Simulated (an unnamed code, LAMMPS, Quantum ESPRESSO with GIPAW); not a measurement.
# Melt-quench, DFT and GIPAW on a model phosphosilicate glass, part 2 of 2

LAMMPS, the unnamed code and Quantum ESPRESSO with GIPAW; PBE.

So far. Step 3 (Electric field gradients): The largest coupling is 8.7 MHz, on O15 (bridging P-O-Si).

**6. Sites, surroundings and shifts (continued)**

Gathered by surroundings (P_Q = |C_Q| (1 + η²/3)^½):

```csv
nucleus,surroundings,atoms,scale,mean (ppm),range (ppm),mean P_Q (MHz)
29Si,Q2,1,δ_iso,-86.7,-,-
29Si,Q3,2,δ_iso,-95.5,-97.2 to -93.8,-
31P,Q1,1,δ_iso,-3.5,-,-
31P,Q2,2,δ_iso,-15.8,-17.6 to -14.0,-
31P,Q3,1,δ_iso,-30.2,-,-
23Na,Na[6],2,δ_iso,3.0,1.3 to 4.7,2.90
23Na,Na[4],2,δ_iso,-2.7,-5.9 to 0.4,5.16
17O,bridging P-O-P,2,σ_iso,111.5,109.9 to 113.1,8.79
17O,non-bridging P-O,8,σ_iso,138.8,112.1 to 171.9,5.45
17O,bridging P-O-Si,4,σ_iso,152.5,143.3 to 167.2,7.81
17O,non-bridging Si-O,4,σ_iso,156.3,118.1 to 211.2,3.38
17O,bridging Si-O-Si,2,σ_iso,193.3,188.9 to 197.7,6.13
43Ca,Ca[6],1,σ_iso,1093,-,3.41
43Ca,Ca[5],1,σ_iso,1097,-,5.90
```

Simulated spectrum: 29Si MAS at 12.5 kHz, 18.8 T (159.2 MHz), lines broadened by 4 ppm; rigid lattice, with dipolar and J couplings left out.

(δ (ppm), intensity): (17.5, 0.00), (9.1, 0.00), (0.7, 0.00), (-7.7, 0.08), (-8.4, 0.08), (-15.5, 0.09), (-16.2, 0.08), (-24.6, 0.00), (-33.0, 0.00), (-41.4, 0.00), (-49.9, 0.00), (-58.3, 0.00), (-66.7, 0.00), (-75.1, 0.01), (-83.6, 0.17), (-87.1, 0.75), (-92.0, 0.49), (-96.2, 1.00), (-100.4, 0.19), (-108.8, 0.01), (-117.2, 0.00), (-125.7, 0.00), (-134.1, 0.00), (-142.5, 0.00), (-150.9, 0.00), (-159.4, 0.00), (-167.8, 0.03), (-172.7, 0.07), (-176.2, 0.03), (-184.6, 0.00), (-193.0, 0.00), (-201.5, 0.00), (-209.9, 0.00), (-218.3, 0.00), (-226.7, 0.00), (-235.2, 0.00), (-243.6, 0.02), (-252.0, 0.01), (-260.4, 0.00), (-268.8, 0.00), (-276.6, 0.00)

Well-separated maxima, weaker and overlapping ones left out (ppm: height): -8.4: 0.08, -15.5: 0.09, -87.1: 0.75, -96.2: 1.00, -172.7: 0.07. Spinning sidebands lie 79 ppm apart.

Simulated spectrum: 31P MAS at 15 kHz, 18.8 T (324.3 MHz), lines broadened by 4 ppm; rigid lattice, with dipolar and J couplings left out.

δ (ppm), intensity and a bar:
```
    114.8       0.00 
    106.3       0.00 
     97.8       0.00 
     89.3       0.05 #
     80.8       0.02 #
     72.3       0.02 #
     63.8       0.02 #
     55.3       0.00 
     46.8       0.02 #
     38.3       0.02 #
     29.8       0.40 ############
     29.0       0.40 ############
     21.3       0.02 #
     16.3       0.25 #######
     12.7       0.05 #
      4.2       0.02 #
     -3.6       1.00 ##############################
     -4.3       0.90 ###########################
    -12.8       0.60 ##################
    -17.0       0.84 #########################
    -21.3       0.12 ####
    -29.8       0.92 ############################
    -30.5       0.93 ############################
    -38.3       0.02 
    -46.8       0.06 ##
    -49.6       0.23 #######
    -55.3       0.02 #
    -61.0       0.27 ########
    -63.8       0.26 ########
    -72.3       0.02 #
    -76.6       0.17 #####
    -80.8       0.01 
    -89.3       0.00 
    -97.8       0.02 
   -106.3       0.10 ###
   -114.8       0.01 
   -123.3       0.05 ##
   -131.8       0.00 
   -140.3       0.00 
   -148.8       0.00 
   -157.3       0.01 
   -165.9       0.00 
   -174.4       0.00 
   -182.2       0.00
```

Well-separated maxima, weaker and overlapping ones left out (ppm: height): 42.5: 0.17, 29.0: 0.40, 16.3: 0.25, -3.6: 1.00, -17.0: 0.84, -30.5: 0.93, -49.6: 0.23, -61.0: 0.27, -76.6: 0.17, -109.2: 0.11. Spinning sidebands lie 46 ppm apart.

**7. Beside measured glasses**

The compositions differ from the model's, so these are comparisons of like units and no test of the model as a whole.

```csv
nucleus,unit,quantity,"model, mean",atoms,measured,in,source
29Si,Q2,δ_iso,-86.7 ppm,1,-83 ppm,CaO–SiO2−(P2O5) glasses,"“Local structures of mesoporous bioactive glasses and their surface alterations in vitro: inferences from solid-state nuclear magnetic resonance” (2012; pmc:3270387), quoting earlier work"
29Si,Q3,δ_iso,-95.5 ppm,2,-90 ppm,CaO–SiO2−(P2O5) glasses,"“Local structures of mesoporous bioactive glasses and their surface alterations in vitro: inferences from solid-state nuclear magnetic resonance” (2012; pmc:3270387), quoting earlier work"
```

**8. Summary of results**

```
non-bridging anions per network cation : 1.71
29Si in Q2                             : 1 atom, mean δ_iso -86.7 ppm
29Si in Q3                             : 2 atoms, mean δ_iso -95.5 ppm
31P in Q1                              : 1 atom, mean δ_iso -3.5 ppm
31P in Q2                              : 2 atoms, mean δ_iso -15.8 ppm
31P in Q3                              : 1 atom, mean δ_iso -30.2 ppm
23Na, Na with 6 neighbours             : 2 atoms, mean δ_iso 3.0 ppm, mean P_Q 2.90 MHz
23Na, Na with 4 neighbours             : 2 atoms, mean δ_iso -2.7 ppm, mean P_Q 5.16 MHz
17O, bridging P-O-P                    : 2 atoms, mean σ_iso 111.5 ppm, mean P_Q 8.79 MHz
17O, non-bridging P-O                  : 8 atoms, mean σ_iso 138.8 ppm, mean P_Q 5.45 MHz
17O, bridging P-O-Si                   : 4 atoms, mean σ_iso 152.5 ppm, mean P_Q 7.81 MHz
17O, non-bridging Si-O                 : 4 atoms, mean σ_iso 156.3 ppm, mean P_Q 3.38 MHz
17O, bridging Si-O-Si                  : 2 atoms, mean σ_iso 193.3 ppm, mean P_Q 6.13 MHz
43Ca, Ca with 6 neighbours             : 1 atom, mean σ_iso 1093 ppm, mean P_Q 3.41 MHz
43Ca, Ca with 5 neighbours             : 1 atom, mean σ_iso 1097 ppm, mean P_Q 5.90 MHz
```

What this shows: The 33 atoms fall into 14 classes of surroundings; 29Si covers δ_iso -97.2 to -86.7 ppm over Q2 and Q3. The mean 29Si shift falls with the number of bridging anions, by 9 ppm per bridge from Q2 to Q3, the order on which Qn assignments rest, though with so few atoms angles weigh in as well. The mean 31P shift falls with the number of bridging anions, by 12 to 14 ppm per bridge from Q1 to Q3, the order on which Qn assignments rest, though with so few atoms angles weigh in as well. Non-bridging oxygens have smaller couplings than bridging ones (mean P_Q 4.8 against 7.6 MHz), as their bonds to the modifiers are more ionic. The cell grew by 4.7 % in volume. Of the shifts compared, 29Si in Q3 lies farthest from the measured value, by 5.5 ppm, and 29Si in Q2 nearest, by 3.7 ppm. A cell this small, quenched at 20 K/ps, samples local units but gives no reliable shares of them. Strain and the lack of motion tend to raise the couplings of tetrahedral and modifier sites above measured ones. In tests on four oxide crystals this set-up gave field gradients 4 to 9 % above those of a second PAW code at oxygen, and 6 % below at Al in corundum. Semilocal functionals place the empty d states of Ca too low, which deshields neighbouring O and F too much. The k mesh (2×2×2, shifted) is coarse and was not converged for this cell.

Measured cost of this study's runs, whether or not they are used above (Na4Ca2Si3P4O20, 33 atoms), on shared hosts:

| program | run | level | k-mesh | cutoff | hardware | wall time |
| --- | --- | --- | --- | --- | --- | --- |
| unnamed code | cell relaxation | PBE | 2×2×2 | 420 eV | 4 threads of Intel Xeon 6975P-C (Granite Rapids) | 1.9 min |
| unnamed code | SCF and fields at the nuclei | PBE | 2×2×2 | 420 eV | 4 threads of Intel Xeon 6975P-C (Granite Rapids) | 7.8 s |

Each time is that of one step. Some steps read the files of earlier runs, which need not all be listed here.

[Logs are printed without paths, hosts, clocks, repeated set-up lines and the standing remarks that a program may print on its own settings, such as how far it seeks lower states.]

[Hosts, paths, dates, database ids (printed as entryN), source tags and the programs' standing remarks are cut or masked in the printed files.]

[Where a shifted k mesh is named, it is that of the shielding runs; field gradients and relaxations by the unnamed code can have run on the unshifted mesh.]

[This study's Quantum ESPRESSO runs used a patched development version (8.0dev).]
